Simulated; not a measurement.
# The antisite S_Zn in ZnS (F-43m) at charge +1

Aim: the structure, spin and electronic states of S_Zn in ZnS (F-43m) with charge +1. The model is a cell of 54 host atoms with 1 Zn taken out and 1 S put in.

Program: an electronic-structure code. Level of theory: plane-wave PAW DFT, r2SCAN and HSE06; relaxation and single points of a defect supercell at fixed charge in a uniform background. Results are calculated unless marked as measured.

Most raw output is cut from this account.

In doubt: a hybrid run on one k-point (steps 3, 4), which bears on gaps, levels and energies.

### 1. The starting structure

The cell holds 54 atoms: 26 Zn and 28 S. Cell: a = 11.435 Å, b = 11.435 Å, c = 11.435 Å, α = 60.0°, β = 60.0°, γ = 60.0°. It derives from ZnS (space group F-43m). Nearest the centre at fractional (0.667, 0.333, 0.667): S47 at 0.00 Å, S22 at 2.33 Å, S40 at 2.33 Å, S24 at 2.33 Å, S28 at 2.33 Å, Zn43 at 3.81 Å, Zn35 at 3.81 Å, Zn11 at 3.81 Å. The cell carries charge +1.

As a file:

```xyz
54
Lattice="0.0000 8.0855 8.0855 8.0855 0.0000 8.0855 8.0855 8.0855 0.0000" Properties=species:S:1:pos:R:3 pbc="T T T"
Zn    0.0000    0.0000    0.0000
S     4.0427    4.0427    4.0427
Zn    2.6952    2.6952    0.0000
S     6.7379    6.7379    4.0427
Zn    5.3903    5.3903    0.0000
S     9.4331    9.4331    4.0427
Zn    2.6952    0.0000    2.6952
S     6.7379    4.0427    6.7379
Zn    5.3903    2.6952    2.6952
S     9.4331    6.7379    6.7379
Zn    8.0855    5.3903    2.6952
S    12.1282    9.4331    6.7379
Zn    5.3903    0.0000    5.3903
S     9.4331    4.0427    9.4331
Zn    8.0855    2.6952    5.3903
S    12.1282    6.7379    9.4331
Zn   10.7806    5.3903    5.3903
S    14.8234    9.4331    9.4331
Zn    0.0000    2.6952    2.6952
S     4.0427    6.7379    6.7379
Zn    2.6952    5.3903    2.6952
S     6.7379    9.4331    6.7379
Zn    5.3903    8.0855    2.6952
S     9.4331   12.1282    6.7379
Zn    2.6952    2.6952    5.3903
S     6.7379    6.7379    9.4331
Zn    5.3903    5.3903    5.3903
S     9.4331    9.4331    9.4331
Zn    8.0855    8.0855    5.3903
S    12.1282   12.1282    9.4331
Zn    5.3903    2.6952    8.0855
S     9.4331    6.7379   12.1282
Zn    8.0855    5.3903    8.0855
S    12.1282    9.4331   12.1282
Zn   10.7806    8.0855    8.0855
S    14.8234   12.1282   12.1282
Zn    0.0000    5.3903    5.3903
S     4.0427    9.4331    9.4331
Zn    2.6952    8.0855    5.3903
S     6.7379   12.1282    9.4331
Zn    5.3903   10.7806    5.3903
S     9.4331   14.8234    9.4331
Zn    2.6952    5.3903    8.0855
S     6.7379    9.4331   12.1282
Zn    5.3903    8.0855    8.0855
S     9.4331   12.1282   12.1282
S     8.0855   10.7806    8.0855
S    12.1282   14.8234   12.1282
Zn    5.3903    5.3903   10.7806
S     9.4331    9.4331   14.8234
Zn    8.0855    8.0855   10.7806
S    12.1282   12.1282   14.8234
Zn   10.7806   10.7806   10.7806
S    14.8234   14.8234   14.8234
```

Screening for the image-charge correction: ε∞ = 6.09, ε0 = 9.21, computed on the host (DFPT, PBEsol, on the r2SCAN cell), and a cell off the functional's own equilibrium shifts the ionic part.

The cell's shortest repeat is 11.4 Å.

The total moment is held at 1 μB.

### 2. Relaxation, r2SCAN

Each atom starts 0.05 Å or so off its site in a random direction: a symmetric start keeps its symmetry, and would miss off-centre moves and Jahn–Teller distortions. Forces are taken at one point at (¼, ¼, ¼). The cell holds 1 electron fewer than the neutral one, with a uniform background that keeps it neutral on the whole. The electron count is odd, so at least one spin is unpaired; this run locks the moment at 1 μB.

Input file qp1_M1.relax/input.yaml:

```yaml
crystal:
  lattice:
    - [0.0, 2.69516123, 2.69516123]
    - [2.69516123, 0.0, 2.69516123]
    - [2.69516123, 2.69516123, 0.0]
  atoms:
    - { symbol: Zn, position: [0.0, 0.0, 0.0] }
    - { symbol: S, position: [0.75, 0.75, 0.75] }
  supercell: [3, 3, 3]
  defects: [{ substitution: { at: 46, symbol: S } }]
total_charge: 1
basis:
  ecutwfc: 500
  xc_grid: 2
hamiltonian:
  xc: r2scan
  pseudopotentials: { kind: paw, paw: { folder: soft_1 } }
kpoints:
  mp_grid: { grid: [1, 1, 1], shift: [0.25, 0.25, 0.25] }
magnetization:
  spin_polarized: true
  initial_magnetization: 1
  spin_locking: { lock_magnetization: hard }
scf:
  occupations: { method: fixed }
  max_iter: 60
output:
  forces: true
  charged_corrections:
    epsilon: 6.09
    static_epsilon: 9.21
    defect_position: [0.666667, 0.333333, 0.666667]
relax:
  f_tol: 0.02
  max_steps: 60
  random_displacement: { amplitude: 0.05, seed: 6401 }
checkpoint:
  write: "../qp1_M1.relax.run"
  compress: false
  write_wavefunctions: true
  write_every: 100000
```

Started as:

```console
dft run input.yaml --threads 8 --pin off --max-ram 18841MiB --backend cpu --events-out ev --progress --plain --runs-dir out
```

The job ended after 3.5 min (8 threads of Intel Xeon 6975P-C (Granite Rapids), shared host; peak memory 5.1 GiB).

Relaxation path:

```
step  energy less that of the first step (eV)  largest force component (eV/Å)
   1                                   0.0000                          2.5766
   2                                  -0.9500                          1.0269
   3                                  -1.2754                          0.3457
   4                                  -1.3447                          0.3895
   5                                  -1.4581                          0.2120
   6                                  -1.4889                          0.1022
   7                                  -1.4987                          0.0876
   8                                  -1.4990                          0.0634
   9                                  -1.5015                          0.0342
  10                                  -1.5019                          0.0125
```

The atoms that moved most (Å, from the sites as typed, ahead of the random displacement, the mean shift of all atoms taken out):

| atom | dx | dy | dz | length |
| --- | --- | --- | --- | --- |
| S47 | 0.271 | 0.391 | 0.271 | 0.548 |
| S28 | 0.127 | -0.218 | 0.128 | 0.283 |
| Zn5 | -0.080 | 0.054 | -0.128 | 0.160 |
| Zn37 | -0.127 | 0.055 | -0.080 | 0.160 |
| S24 | -0.043 | 0.127 | -0.008 | 0.134 |
| S40 | -0.007 | 0.126 | -0.044 | 0.134 |
| Zn43 | 0.050 | 0.074 | 0.052 | 0.103 |
| Zn11 | 0.051 | 0.074 | 0.049 | 0.102 |

The largest force component ends at 0.0125 eV/Å, within the tolerance of 0.02 eV/Å. The energy fell by 1.50 eV, counted from the randomly displaced start.

Neighbours of S47 at the end:

```
atom  distance (Å)
 S40         2.210
 S24         2.210
 S28         2.594
 S22         2.894
Zn11         3.438
Zn43         3.438
Zn53         3.493
 Zn5         3.873
Zn37         3.873
Zn25         3.893
 Zn9         3.893
```

### 3. Relaxing the atoms, HSE06

A change of functional changes the forces, most of all where a carrier localises, so the structure is relaxed again under HSE06.

Input file qp1_M1.hrelax/input.yaml:

```yaml
crystal:
  checkpoint: "../qp1_M1.relax.run"
  host: checkpoint
total_charge: 1
basis:
  ecutwfc: 420
  xc_grid: 2
hamiltonian:
  xc: hse06
  pseudopotentials: { kind: paw, paw: { folder: soft_1 } }
kpoints:
  mp_grid: { grid: [1, 1, 1], shift: [0.25, 0.25, 0.25] }
magnetization:
  spin_polarized: true
  initial_magnetization: 1
  spin_locking: { lock_magnetization: hard }
scf:
  occupations: { method: fixed }
  max_iter: 60
output:
  forces: true
  charged_corrections:
    epsilon: 6.09
    static_epsilon: 9.21
    defect_position: [0.666667, 0.333333, 0.666667]
relax:
  f_tol: 0.03
  max_steps: 40
  escape_saddle: false
checkpoint:
  write: "../qp1_M1.hrelax.run"
  compress: false
  write_wavefunctions: true
  write_every: 100000
```

Elapsed: 26 min, on 8 threads; peak memory 5.9 GiB.

The steps of the relaxation:

| step | energy less that of the first step (eV) | largest force component (eV/Å) |
| --- | --- | --- |
| 1 | 0.0000 | 0.2380 |
| 2 | -0.0145 | 0.2042 |
| 3 | -0.0218 | 0.1472 |
| 4 | -0.0321 | 0.0727 |
| 5 | -0.0375 | 0.0635 |
| 6 | -0.0298 | 0.1539 |
| 7 | -0.0411 | 0.0168 |

Relaxation step 6 was tried and not accepted.

The atoms that moved most (Å):

```
atom      dx      dy      dz  length
 S24  -0.082   0.028   0.062   0.107
 S40   0.058   0.033  -0.080   0.104
 S47  -0.069   0.010  -0.066   0.096
 S28   0.013  -0.052   0.010   0.055
Zn53  -0.015  -0.044  -0.014   0.049
 Zn5  -0.011   0.019  -0.042   0.048
Zn37  -0.042   0.017  -0.009   0.047
 S32   0.007  -0.031   0.028   0.042
```

The largest force component ends at 0.0168 eV/Å, within the tolerance of 0.03 eV/Å. The energy fell by 0.04 eV.

Neighbours of S47 at the end:

```
atom  distance (Å)
 S24         2.121
 S40         2.123
 S28         2.715
 S22         2.812
Zn11         3.488
Zn43         3.489
Zn53         3.575
Zn37         3.830
 Zn5         3.830
 Zn9         3.870
Zn25         3.880
```

### 4. Single point

This run also reports how far each state near the gap is spread, and the spin density at the nuclei.

Input file qp1_M1.hybq/input.yaml:

```yaml
crystal:
  checkpoint: "../qp1_M1.hrelax.run"
  host: checkpoint
total_charge: 1
basis:
  ecutwfc: 420
  xc_grid: 2
hamiltonian:
  xc: hse06
  pseudopotentials: { kind: paw, paw: { folder: soft_1 } }
kpoints:
  mp_grid: { grid: [1, 1, 1], shift: [0.25, 0.25, 0.25] }
magnetization:
  spin_polarized: true
  initial_magnetization: 1
  spin_locking: { lock_magnetization: hard }
scf:
  occupations: { method: fixed }
  max_iter: 60
output:
  forces: true
  charged_corrections:
    epsilon: 6.09
    static_epsilon: 9.21
    defect_position: [0.666667, 0.333333, 0.666667]
  eigenvalues: true
  eigenstates: { localisation: true }
  populations: true
  efg: {}
  write_density: true
  write_potential: true
  volumetric_format: npy
checkpoint:
  read: "../qp1_M1.hrelax.run"
  write: "../qp1_M1.hybq.run"
  compress: false
  write_wavefunctions: false
  write_every: 100000
```

It took 3.2 min on 8 threads; peak memory 4.6 GiB.

From eigenstates.tsv, first k-point; energies on the run's zero. The participation number counts the atoms that a state is spread over, of 54; bands count from 0.

| spin | band | energy (eV) | occupation | participation | largest share on | share |
| --- | --- | --- | --- | --- | --- | --- |
| down | 233 | 4.569 | 1.00 | 34.9 | S28 | 0.07 |
| down | 234 | 4.621 | 1.00 | 37.8 | S22 | 0.05 |
| down | 235 | 4.635 | 1.00 | 35.5 | S28 | 0.06 |
| down | 236 | 5.015 | 1.00 | 37.6 | S28 | 0.05 |
| down | 237 | 5.050 | 1.00 | 34.4 | S10 | 0.05 |
| down | 238 | 5.166 | 1.00 | 6.4 | S28 | 0.36 |
| down | 239 | 6.569 | 0.00 | 4.2 | S22 | 0.37 |
| down | 240 | 7.943 | 0.00 | 6.3 | S47 | 0.30 |
| down | 241 | 8.802 | 0.00 | 5.0 | S47 | 0.37 |
| down | 242 | 9.096 | 0.00 | 52.0 | Zn7 | 0.03 |
| down | 243 | 9.819 | 0.00 | 43.2 | Zn9 | 0.05 |
| up | 234 | 4.601 | 1.00 | 38.7 | S2 | 0.05 |
| up | 235 | 4.623 | 1.00 | 35.4 | S28 | 0.06 |
| up | 236 | 4.897 | 1.00 | 13.2 | S28 | 0.19 |
| up | 237 | 5.033 | 1.00 | 35.9 | S22 | 0.06 |
| up | 238 | 5.041 | 1.00 | 34.2 | S30 | 0.05 |
| up | 239 | 5.152 | 1.00 | 7.4 | S28 | 0.28 |
| up | 240 | 7.819 | 0.00 | 6.2 | S47 | 0.30 |
| up | 241 | 8.731 | 0.00 | 5.0 | S47 | 0.37 |
| up | 242 | 9.081 | 0.00 | 52.0 | Zn7 | 0.03 |
| up | 243 | 9.802 | 0.00 | 42.9 | Zn9 | 0.05 |
| up | 244 | 9.937 | 0.00 | 46.0 | Zn9 | 0.04 |

Under HSE06 at one point at (¼, ¼, ¼), the highest filled state is spin down, spread over 6 of 54 atoms, and the lowest empty one, 1.40 eV above it, is spin down, spread over 4 of 54 atoms.

Valence electrons by atom (Löwdin), nearest atoms first, with the excess over far atoms of the same element, which can also hold differences between inequivalent host sites (the log counts sites from 0):

| atom | distance from the centre (Å) | electrons | excess |
| --- | --- | --- | --- |
| S47 | 0.49 | 5.676 | -1.471 |
| S24 | 2.33 | 6.591 | -0.556 |
| S40 | 2.34 | 6.593 | -0.554 |
| S22 | 2.34 | 6.882 | -0.265 |
| S28 | 2.65 | 7.043 | -0.104 |
| Zn29 | 3.80 | 10.656 | -0.001 |
| Zn45 | 3.80 | 10.656 | -0.001 |
| Zn41 | 3.81 | 10.654 | -0.003 |

The largest moments in the atoms' spheres: S22 0.30, S47 0.22, S4 0.01, S20 0.01, S24 0.01, S40 0.01 μB.

Contact couplings A = (2/3) μ0 ge μB gN μN ρs / (2S h), for each element's most abundant magnetic isotope:

```
atom  isotope  distance from the centre (Å)  contact spin density (e/Å³)  A (MHz)
 S22      33S                          2.34                         1.56     79.3
 S47      33S                          0.49                        0.694     35.3
Zn41     67Zn                          3.81                       -0.243    -10.1
Zn45     67Zn                          3.80                       -0.228     -9.5
Zn29     67Zn                          3.80                       -0.228     -9.4
Zn43     67Zn                          3.91                        0.125      5.2
Zn11     67Zn                          3.91                        0.124      5.1
 S28      33S                          2.65                       0.0894      4.5
  S4      33S                          5.85                       0.0821      4.2
 S20      33S                          5.86                       0.0815      4.1
```

Spin density in the ac plane at fractional y = 0.333, through the centre, with atoms of Zn and S within 0.45 Å of it.

Ten even steps from '0' (0.00 e/Å³) to '9' (0.17 e/Å³), each cell a mean:
```
00000000000000000000000000000000
00000000000000000000000000000000
00000000000000000000000000000000
00000000000000000000000000000000
00000000000000000000011100000000
00000000000000000000026520000000
00000000000000000002316962000000
00000000001000000001683342000000
00000000000000001210156200000000
00000000000000000353002200000000
00000000000000000134200000000000
00000000000000001001210000000000
00000000000000000000000000000000
00000000000000000000000000000000
00000000000000000000000000000000
00000000000000000000010000000000
00000000000000000000000000000000
00000000000000000000000000000000
00000000000000000000000000000000
00000000000000000000000000000000
00000000000000000000000000000000
00000000000000000000000000000000
00000000000000000000000000000000
00000000000000000000000000000000
```
Columns run along a (11.4 Å), rows up along c (11.4 Å). Atoms in or near the plane, at fractional coordinates: Zn at (0.00, 0.00), Zn at (0.00, 0.33), Zn at (0.00, 0.67), Zn at (0.33, 0.00), Zn at (0.33, 0.33), Zn at (0.33, 0.67), Zn at (0.67, 0.00), Zn at (0.67, 0.33), S at (0.69, 0.69).

Valence density in the ac plane at fractional y = 0.333, through the centre, with atoms of Zn and S within 0.45 Å of it. It is the smooth field of the valence electrons, not physical close to the nuclei.

Ten steps, logarithmic in the rise over the least value, from '0' (0 e/Å³) to '9' (31 e/Å³), each cell a mean:
```
87311111147852101111378521111125
23211222212331111111123211122211
10001122211100001222110001122221
00000112211000000112110000012221
00000001111000000011211000001111
10000001121100000012232100000122
63100001245310000002222221000146
97310001269851000001231232100148
77411111137862111111123222111114
22211222212332112221111221122111
00001222221100112222100000112211
00000112221000001222100000011111
00000001111000000111110000000110
00000001111000000011110000000111
41000001245310000013553100000135
95200001269841000013797310000258
97311111137862111112488421111136
33211222212332112221123211222212
11111222211110112222111001122221
00000112221000001222110000012221
00000011111000000111110000001111
10000001121000000011211000000111
52000001255310000012564100000136
96210001379841000002698410000148
```
Columns run along a (11.4 Å), rows up along c (11.4 Å). Atoms in or near the plane, at fractional coordinates: Zn at (0.00, 0.00), Zn at (0.00, 0.33), Zn at (0.00, 0.67), Zn at (0.33, 0.00), Zn at (0.33, 0.33), Zn at (0.33, 0.67), Zn at (0.67, 0.00), Zn at (0.67, 0.33), S at (0.69, 0.69).

Electrostatic potential energy in the ac plane at fractional y = 0.333, through the centre, with atoms of Zn and S within 0.45 Å of it. With pseudopotentials it is smooth inside the atoms' cores, unlike the true potential.

Values in eV, 13 rows by 16 columns, each cell a mean:
```
-38 -12   6   3  -7 -38 -21   6   6   4 -19 -35  -3   4   3 -11
  6   6   7  -4   0   6   5   8   4  -1   5   6   7   5  -4   4
  8  10  10   7   4   7  10  10   9   3  -2   5   9   9   6   3
-26   4  10   6 -22 -29   1  10  10   2 -32 -26   1   9   1 -34
-48 -14   6   5 -14 -50 -27   6   6   8  -9 -30 -13   4   4 -22
  0   2   4  -9  -1  -1  -2   6  -5  -4   8   6   5   3   0   5
  9  10   9   4   2   8  10  10   6   1   7  10  10   9   6   7
 -1   9  10   6 -11  -9   7  10   8  -4 -14   3  10   9   2 -13
-47  -3   8   6 -25 -54 -19   8   8  -8 -51 -36   4   8   1 -43
-25  -7   3  -5   0 -16 -14   5  -4  -1  -8 -20   1   2  -2  -4
  8   8   8  -2  -1   8   8   9   2  -4   6   8   9   7  -1   5
  5   9  10   7  -1   4   9  10   9   2  -3   7  10   9   5  -2
-39   0   9   5 -33 -44  -6   9   9  -7 -48 -31   5   9   1 -41
```
Columns run along a (11.4 Å; values clipped at the 3rd and 97th percentile), rows up along c (11.4 Å). Atoms in or near the plane, at fractional coordinates: Zn at (0.00, 0.00), Zn at (0.00, 0.33), Zn at (0.00, 0.67), Zn at (0.33, 0.00), Zn at (0.33, 0.33), Zn at (0.33, 0.67), Zn at (0.67, 0.00), Zn at (0.67, 0.33), S at (0.69, 0.69).

### 5. What came out

```yaml
charge: +1
total_moment: 1.00 μB, locked in the input
energy_gained_in_the_first_finished_relaxation_of_this_state_as_set_up: 1.50 eV, from the randomly displaced start
largest_displacement_from_the_ideal_sites_hse06: 0.51 Å, counted against the far atoms
neighbours_of_s47_hse06: S 2.12, S 2.12, S 2.71, S 2.81, Zn 3.49, Zn 3.49 Å
move_of_s47_off_its_site: 0.51 Å
highest_filled_state_at_the_first_k_point: spin down, spread over 6 of 54 atoms
lowest_empty_state_at_the_first_k_point: 1.40 eV above it, spin down, spread over 4 of 54 atoms
largest_moment_in_an_atom_s_sphere: 0.30 μB on S22, 2.3 Å from the centre
largest_contact_hyperfine_coupling: 79 MHz (33S, S22)
```

What this shows: At charge +1 the cell relaxes by 1.50 eV from its start (a figure that depends in part on that start) in its first finished relaxation; after the last one (HSE06) atoms stand up to 0.51 Å from the ideal sites; at the first k-point the highest filled state is spread over 6 of 54 atoms and the lowest empty one lies 1.40 eV above it. The energy fell by 1.502 eV from the randomly displaced start; against the sites as typed, S47 ends farthest off, by 0.55 Å, once the mean shift is taken out. Under HSE06, first to last step the energy falls by 0.041 eV; the largest move, 0.11 Å, is that of S24. Limits: one k-point off the zone centre stands for the whole zone.

[Logs are printed without paths, hosts, clocks, repeated set-up lines and the standing remarks that a program may print on its own settings, such as how far it seeks lower states.]

[Hosts, paths, dates, database ids (printed as entryN), source tags and the programs' standing remarks are cut or masked in the printed files.]

[A defect's name tells the site on which it was built; relaxed atoms can leave that site.]

[For some hosts the program warned that the k-mesh of the response run may be too coarse for force constants and the static dielectric constant; such warnings are not shown here.]
